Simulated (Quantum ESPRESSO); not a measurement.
**Monolayer MgCl2, strain +4 %: surface electronic structure**

Aim: the bands that angle-resolved photoemission would see on monolayer MgCl2, strain +4 %, and the vacuum level.

Method: DFT, PBEsol, plane waves, ultrasoft GBRV pseudopotentials, scalar-relativistic, in Quantum ESPRESSO 7.5.

Most raw output is cut from this account.

### Step 1. The starting structure

The cell holds 3 atoms: 2 Cl and 1 Mg. Cell: a = 4.091 Å, b = 4.091 Å, c = 17.662 Å, α = 90.0°, β = 90.0°, γ = 90.0°. It derives from MgCl2. How the cell was made: sheets cut from a layered crystal; 1 sheet; biaxial strain (%): 4. Regions: L1, 1 atom (1 Cl); L2, 1 atom (1 Mg); L3, 1 atom (1 Cl). Vacuum lies along c.

As a file:

```cif
data_structure
_symmetry_space_group_name_H-M 'P 1'
_symmetry_Int_Tables_number 1
_cell_length_a 4.0908
_cell_length_b 4.0908
_cell_length_c 17.6619
_cell_angle_alpha 90.000
_cell_angle_beta 90.000
_cell_angle_gamma 90.000
_cell_volume 295.57
loop_
_atom_site_label
_atom_site_type_symbol
_atom_site_fract_x
_atom_site_fract_y
_atom_site_fract_z
_atom_site_occupancy
Cl1 Cl 0.00000 0.50000 0.57536 1
Mg2 Mg 0.50000 0.50000 0.50000 1
Cl3 Cl 0.50000 0.00000 0.42464 1
```

### Step 2. Relaxing the atoms

The cut or typed positions aren't at rest, and spectra shift with geometry, so the relaxation comes first. A dispersion term is on.

relax.in reads:

```
&control
  calculation = 'relax'
  prefix = 'pes'
  outdir = './tmp'
  pseudo_dir = './pp'
  tprnfor = .true.
  nstep = 45
  forc_conv_thr = 0.00117
/
&system
  ibrav = 0
  nat = 3
  ntyp = 2
  ecutwfc = 40.0
  ecutrho = 200.0
  occupations = 'smearing'
  nbnd = 20
  smearing = 'fd'
  degauss = 0.00147
  vdw_corr = 'dft-d3'
  dftd3_version = 4
/
&electrons
  conv_thr = 1.8e-08
  mixing_beta = 0.3
  electron_maxstep = 120
  mixing_mode = 'local-TF'
/
&ions
/
ATOMIC_SPECIES
Cl 35.4500 cl_pbesol_v1.4.uspp.F.UPF
Mg 24.3050 mg_pbesol_v1.4.uspp.F.UPF
CELL_PARAMETERS angstrom
 4.090822320 0.000000000 0.000000000
 0.000000000 4.090822320 0.000000000
 0.000000000 0.000000000 17.661942905
ATOMIC_POSITIONS crystal
Cl 0.000000000 0.500000000 0.575358156
Mg 0.500000000 0.500000000 0.500000000
Cl 0.500000000 0.000000000 0.424641844
K_POINTS automatic
6 6 1 0 0 0
```

On the command line:

```sh
$ OMP_NUM_THREADS=1 mpirun -n 4 pw.x -nk 4 -in relax.in > relax.out
```

Elapsed: 1.8 min, on 4 MPI ranks of Arm Neoverse V2, shared host; 7.1 min of CPU time.

Relaxation path:

```csv
step,energy less that of the first step (eV),largest force (eV/Å)
1,0.0000,0.4836
2,-0.0093,0.4448
3,-0.0185,0.4009
4,-0.0306,0.3342
5,-0.0446,0.2332
6,-0.0562,0.0802
7,-0.0577,0.0005
8,-0.0577,0.0001
```

The atoms that moved most (Å):

```csv
atom,dx,dy,dz,length
Cl3,0.000,0.000,0.118,0.118
Cl1,0.000,0.000,-0.118,0.118
```

The relaxed structure:

```xyz
3
Lattice="4.0908 0.0000 0.0000 0.0000 4.0908 0.0000 0.0000 0.0000 17.6619" Properties=species:S:1:pos:R:3
Cl    0.0000    2.0454   10.0438
Mg    2.0454    2.0454    8.8310
Cl    2.0454    0.0000    7.6182
```

This step gave:

```yaml
free_energy: -2611.2256 eV
fermi_energy: -4.400 eV
gap_on_the_k_mesh: 5.179 eV
```

The relaxation ends 19 meV an atom lower, with a largest force of 1.2e-4 eV/Å.

### Step 3. Self-consistent run

The self-consistent run comes first.

scf.in reads:

```
&control
  calculation = 'scf'
  prefix = 'pes'
  outdir = './tmp'
  pseudo_dir = './pp'
  tprnfor = .true.
/
&system
  ibrav = 0
  nat = 3
  ntyp = 2
  ecutwfc = 40.0
  ecutrho = 200.0
  occupations = 'smearing'
  nbnd = 20
  smearing = 'fd'
  degauss = 0.00147
/
&electrons
  conv_thr = 1.8e-08
  mixing_beta = 0.3
  electron_maxstep = 120
  mixing_mode = 'local-TF'
/
ATOMIC_SPECIES
Cl 35.4500 cl_pbesol_v1.4.uspp.F.UPF
Mg 24.3050 mg_pbesol_v1.4.uspp.F.UPF
CELL_PARAMETERS angstrom
 4.090822400 0.000000000 0.000000000
 0.000000000 4.090822400 0.000000000
 0.000000000 0.000000000 17.661941630
ATOMIC_POSITIONS crystal
Cl 0.000000000 0.500000000 0.568668350
Mg 0.500000000 0.500000000 0.500000000
Cl 0.500000000 0.000000000 0.431331650
K_POINTS automatic
6 6 1 0 0 0
```

On the command line:

```sh
$ OMP_NUM_THREADS=1 mpirun -n 4 pw.x -nk 4 -in scf.in > scf.out
```

Run time: 19 s. Hardware: 4 MPI ranks; 75 s of CPU time.

Numbers from this step:

```
free energy  : -2610.9747 eV
Fermi energy : -4.401 eV
```

### Step 4. Planar potential and vacuum level

pp.x writes the bare plus Hartree potential and average.x takes its planar mean, whose flat part in the vacuum is the vacuum level.

pp.in reads:

```
&inputpp
  prefix = 'pes'
  outdir = './tmp'
  filplot = 'v.dat'
  plot_num = 11
/
```

average.in reads:

```
1
v.dat
1.0
400
3
3.779
```

On the command line:

```sh
$ OMP_NUM_THREADS=1 pp.x -in pp.in > pp.out
$ OMP_NUM_THREADS=1 average.x < average.in > average.out
```

Elapsed: 2.1 s, on 1 MPI rank.

This step gave:

```yaml
ionisation_potential_upper_face: 8.013 eV
upper_vacuum_level_less_the_lowest_empty_level_kohn_sham_affinity: 2.834 eV
ionisation_potential_lower_face: 8.013 eV
```

From the valence-band maximum. Planar mean, electrostatic potential against z:

```csv
z (Å),"planar mean, electrostatic potential (eV)"
0.0,8.01
0.5,8.01
1.0,8.01
1.5,8.01
2.0,8.01
2.5,8.01
3.0,8.01
3.5,8.01
4.0,8.01
4.5,8.01
5.0,8.01
5.5,7.99
6.0,7.89
6.5,7.35
7.0,4.47
7.5,-3.38
8.0,-1.38
8.5,0.0441
9.0,-0.782
9.5,0.256
10.0,-4.20
10.5,2.10
11.0,6.86
11.5,7.80
12.0,7.97
12.5,8.01
13.0,8.01
13.5,8.01
14.0,8.01
14.5,8.01
15.0,8.01
15.5,8.01
16.0,8.01
16.5,8.01
17.0,8.01
17.5,8.01
```

### Step 5. Projected DOS and spectra

projwfc.x splits the states by atom and shell, which the spectra need, since each shell has its own cross section.

projwfc.in reads:

```
&projwfc
  prefix = 'pes'
  outdir = './tmp'
  filpdos = 'pes'
  ngauss = 0
  degauss = 0.00882
  DeltaE = 0.05
  Emin = -34.4
  Emax = 7.6
/
```

On the command line:

```sh
$ OMP_NUM_THREADS=1 mpirun -n 4 projwfc.x -in projwfc.in > projwfc.out
```

Elapsed: 1 s, on 4 MPI ranks; 3.7 s of CPU time.

This step gave:

```yaml
zero_of_energy: valence-band maximum
gap_from_the_dos_mesh: 5.179 eV
share_of_occupied_states_in_no_projected_shell: 0.0081 of the occupied states in the window
```

The DOS has structure finer than the step of the table below, so its rows give means over 1 eV, whole bins alone (the curve runs from -14.6 to 9.67 eV). Peaks (eV: height): total -12.5: 11.8, -1.3: 9.28, -0.6: 8.99, 0.0: 9.30; Cl 3p -2.4: 2.59, -1.3: 9, -0.6: 8.88, 0.0: 9.27; Cl 3s -12.5: 11.5; Mg 3s 5.7: 0.608, 6.1: 0.649, 6.9: 1.17, 8.5: 0.965; Mg 3p* 8.3: 3.32, 8.8: 5.31, 9.2: 3.90.

* holds the states left over by the projection beside any projected weight of its own. The DOS by E, zero at the valence-band maximum; means over each step; values in states/eV/cell:

```csv
E (eV),total,Cl 3p,Cl 3s,Mg 3s,Mg 3p*
-14,0,0,0,0,0
-13,2.58,0.00634,2.41,0.163,7.6e-4
-12,1.42,0.00227,1.40,0.0151,5.5e-4
-11,0,0,0,0,0
-10,0,0,0,0,0
-9,0,0,0,0,0
-8,0,0,0,0,0
-7,0,0,0,0,0
-6,0,0,0,0,0
-5,0,0,0,0,0
-4,0,0,0,0,0
-3,0.877,0.692,0.0108,0.166,0.00821
-2,2.22,2.02,0.0242,0.140,0.0356
-1,5.18,5.07,0.0167,0.0204,0.0731
0,3.72,3.70,6.7e-4,7.3e-4,0.0173
1,0,0,0,0,0
2,0,0,0,0,0
3,0,0,0,0,0
4,0,0,0,0,0
5,0.0839,0.00837,0.0106,0.0583,0.00669
6,0.676,0.0773,0.0580,0.411,0.129
7,1.64,0.116,0.0416,0.482,1.00
8,3.11,0.0794,0.0106,0.217,2.81
9,3.72,0.0729,0.00925,0.164,3.47
```

Sums over each group's atoms; a table of it gives point samples, which can step over narrow peaks. Table of DOS of the group by E, zero at the valence-band maximum; values in states/eV:

```csv
E (eV),layer 1: Cl 3p,layer 3: Cl 3p,layer 1: Cl 3s,layer 3: Cl 3s,layer 2: Mg 3s
-14,0,0,0,0,0
-13,6.1e-4,6.1e-4,0.168,0.168,0.0604
-12,4.5e-6,4.5e-6,0.00441,0.00441,1.6e-5
-11,0,0,0,0,0
-10,0,0,0,0,0
-9,0,0,0,0,0
-8,0,0,0,0,0
-7,0,0,0,0,0
-6,0,0,0,0,0
-5,0,0,0,0,0
-4,0,0,0,0,0
-3,0.0579,0.0579,1.9e-4,1.9e-4,0.0355
-2,0.526,0.526,0.0144,0.0144,0.122
-1,0.397,0.397,0.00171,0.00171,0.00347
0,3.49,3.49,3.7e-4,3.7e-4,3.7e-4
1,0,0,0,0,0
2,0,0,0,0,0
3,0,0,0,0,0
4,0,0,0,0,0
5,0.00269,0.00269,0.00386,0.00386,0.0406
6,0.0404,0.0404,0.0292,0.0292,0.415
7,0.0616,0.0616,0.0246,0.0246,0.525
8,0.0106,0.0106,0.00202,0.00202,0.0359
9,0.00784,0.00784,0.00122,0.00122,0.0161
```

This run's widths, added to any smearing of the DOS itself: Gaussian 0.2 eV, Lorentzian 0.05 eV. Intensity against binding energy, zero at the valence-band maximum; values in % of the maximum within 13 eV:

```csv
binding energy (eV),21.2 eV,150 eV,250 eV,1486.7 eV,5414.7 eV
-1.0,0.506,0.489,0.426,0.132,0.0427
-0.5,1.66,1.59,1.39,0.426,0.134
0.0,80.6,77.5,67.4,20.6,6.35
0.5,79.5,76.4,66.5,20.3,6.31
1.0,23.7,22.9,20.0,6.15,1.96
1.5,82.1,79.3,69.1,21.3,6.79
2.0,14.6,14.4,12.6,4.16,1.56
2.5,29.3,29.3,25.7,8.65,3.35
3.0,3.58,3.56,3.12,1.05,0.395
3.5,0.349,0.347,0.304,0.101,0.0387
4.0,0.188,0.189,0.165,0.0562,0.0226
4.5,0.124,0.126,0.111,0.0391,0.0170
5.0,0.0896,0.0935,0.0824,0.0304,0.0145
5.5,0.0683,0.0736,0.0652,0.0255,0.0134
6.0,0.0540,0.0609,0.0542,0.0228,0.0132
6.5,0.0439,0.0525,0.0470,0.0215,0.0137
7.0,0.0364,0.0471,0.0426,0.0214,0.0149
7.5,0.0307,0.0440,0.0402,0.0223,0.0169
8.0,0.0263,0.0430,0.0397,0.0244,0.0197
8.5,0.0228,0.0441,0.0413,0.0281,0.0240
9.0,0.0199,0.0480,0.0456,0.0340,0.0304
9.5,0.0176,0.0560,0.0538,0.0435,0.0404
10.0,0.0156,0.0709,0.0690,0.0599,0.0571
10.5,0.0140,0.100,0.0985,0.0903,0.0878
11.0,0.0126,0.165,0.164,0.157,0.154
11.5,-,0.357,0.355,0.349,0.347
12.0,-,1.72,1.72,1.72,1.72
12.5,-,93.9,93.9,93.9,93.9
13.0,-,8.66,8.67,8.64,8.60
13.5,-,0.478,0.477,0.471,0.469
14.0,-,0.191,0.191,0.186,0.185
14.5,-,0.106,0.105,0.101,0.0996
```

Maxima picked by a test of local sharpness, so broad peaks and shoulders can be missing; peaks within 0.45 eV of a curve's cut are left out. Valence peaks, by row:

```csv
photon energy (eV),binding energy (eV),height (% of the maximum within 13 eV),main shell,its share (%)
21.2,2.508,29.94,Cl 3p,99.16
21.2,1.358,100,Cl 3p,99.95
21.2,0.6082,92.25,Cl 3p,99.98
21.2,0.05819,93.02,Cl 3p,99.99
150,12.51,100,Cl 3s,99.38
150,2.508,29.88,Cl 3p,95.42
150,1.358,96.63,Cl 3p,99.34
150,0.6082,88.75,Cl 3p,99.81
150,0.05819,89.36,Cl 3p,99.96
250,12.51,100,Cl 3s,99.39
250,2.508,26.23,Cl 3p,94.64
250,1.358,84.17,Cl 3p,99.26
250,0.6082,77.26,Cl 3p,99.8
250,0.05819,77.78,Cl 3p,99.96
1487,12.51,100,Cl 3s,99.59
1487,2.508,8.836,Cl 3p,85.71
1487,1.358,26.03,Cl 3p,97.94
1487,0.6082,23.64,Cl 3p,99.5
1487,0.05819,23.74,Cl 3p,99.92
5415,12.51,100,Cl 3s,99.71
5415,1.358,8.354,Cl 3p,93.96
5415,0.6082,7.355,Cl 3p,98.49
5415,0.05819,7.322,Cl 3p,99.77
```

The intensity has structure finer than the step of the table below, so its rows give means over 0.5 eV, whole bins alone (the curve runs from -14.6 to 1.47 eV). Peaks (eV: height): Cl K-beta -0.43: 99.8; Cl K-beta, E along x -1.43: 91.5, -0.23: 89.7; Cl K-beta, E along y -1.43: 91.5, -0.23: 89.7; Cl K-beta, E along z -0.63: 142; Cl L2,3 -12.53: 99.4.

Shapes are the site's partial DOS without matrix elements, which overweights lines from ligand s bands. Table of intensity by emission energy less the core level's binding energy, zero at the valence-band maximum; means over each step; values in % of the unpolarised maximum:

```csv
emission energy less the core level's binding energy (eV),Cl K-beta,"Cl K-beta, E along x","Cl K-beta, E along y","Cl K-beta, E along z","Cl L2,3","Mg L2,3"
-14.0,0.185,0.178,0.178,0.200,0.571,0.00684
-13.5,0.220,0.197,0.197,0.264,2.48,1.46
-13.0,0.302,0.231,0.231,0.445,34.2,38.9
-12.5,0.360,0.260,0.260,0.561,84.6,50.7
-12.0,0.306,0.263,0.263,0.394,19.0,3.69
-11.5,0.287,0.276,0.276,0.309,1.33,0.0158
-11.0,0.304,0.302,0.302,0.307,0.465,0.00307
-10.5,0.332,0.334,0.334,0.328,0.252,0.00186
-10.0,0.369,0.374,0.374,0.359,0.160,0.00131
-9.5,0.413,0.420,0.420,0.399,0.110,0.00103
-9.0,0.468,0.477,0.477,0.448,0.0810,8.8e-4
-8.5,0.534,0.547,0.547,0.508,0.0621,8.1e-4
-8.0,0.616,0.633,0.633,0.582,0.0492,7.9e-4
-7.5,0.719,0.742,0.742,0.674,0.0400,8.3e-4
-7.0,0.852,0.882,0.882,0.790,0.0333,9.1e-4
-6.5,1.03,1.07,1.07,0.941,0.0282,0.00105
-6.0,1.26,1.33,1.33,1.14,0.0243,0.00129
-5.5,1.60,1.69,1.69,1.41,0.0214,0.00168
-5.0,2.10,2.25,2.25,1.80,0.0193,0.00237
-4.5,2.92,3.19,3.19,2.39,0.0180,0.00373
-4.0,4.47,5.02,5.02,3.36,0.0182,0.00800
-3.5,8.35,9.88,9.88,5.26,0.0256,0.999
-3.0,19.7,24.6,24.6,9.95,0.174,35.6
-2.5,35.5,43.5,43.5,19.5,0.556,86.2
-2.0,52.8,59.6,59.6,39.1,0.446,32.7
-1.5,85.1,86.9,86.9,81.1,0.441,13.1
-1.0,93.0,78.8,78.8,121,0.267,4.27
-0.5,98.2,81.4,81.4,132,0.0979,0.873
0.0,77.2,79.0,79.0,73.5,0.0272,0.193
0.5,32.9,35.6,35.6,27.4,0.0106,0.00949
1.0,12.4,12.8,12.8,11.4,0.00755,0.00138
```

Window up to 9.7 eV. Shell moments, by row:

```csv
element,shell,occupied states an atom,centre of occupied part (eV),rms width of occupied part (eV),centre up to the window's top (eV),rms width up to the window's top (eV)
Cl,3s,1.929,-12.42,1.244,-11.79,3.625
Cl,3p,5.746,-0.9998,0.8403,-0.733,1.708
Mg,3s,0.5053,-6.026,4.94,3.538,6.429
Mg,3p*,0.1355,-1.387,1.287,8.388,1.482
```

Recipe: projected DOS times atomic cross section and asymmetry factor (unpolarised light, 60° from the beam), occupied states only, a Lorentzian width of 0.05 eV growing by 0 eV per eV of binding energy, and a resolution of 0.2 eV. Each atom is damped by exp[−depth/(λ cos θ)], θ = 75° from the normal, λ from the universal curve. Curves are cut 10 eV under the photon energy, above any shell that the free atom's threshold puts out of reach, or at the lower edge of the window: 11.2 eV at 21.2 eV, 14.7 eV at 150 eV, 14.7 eV at 250 eV, 14.7 eV at 1486.7 eV and 14.7 eV at 5414.7 eV. A star in tables and legends marks shells that hold the states left over by the projection (0.8 % of the filled ones), a stand-in for orbitals that the files don't project on. Matrix elements of the solid and inelastic losses aren't modelled, nor non-dipole terms, which matter above 3 keV.

Share of each shell in the spectrum's area (%), by photon energy:

```csv
shell,21.2 eV,150 eV,250 eV,1486.7 eV,5414.7 eV
Cl 3s,0.0,23.3,25.8,53.0,78.1
Cl 3p,99.9,76.2,73.5,46.0,20.8
```

(Continued in part 2 of 2.)

[Logs are printed without paths, hosts, clocks, repeated set-up lines and the standing remarks that a program may print on its own settings, such as how far it seeks lower states.]

[Hosts, paths, dates, database ids (printed as entryN), source tags and the programs' standing remarks are cut or masked in the printed files.]

[Maps of the electrostatic potential energy from the unnamed code leave out the sawtooth potential of an applied field or a dipole correction, so their vacuum need not be flat; work functions include it.]
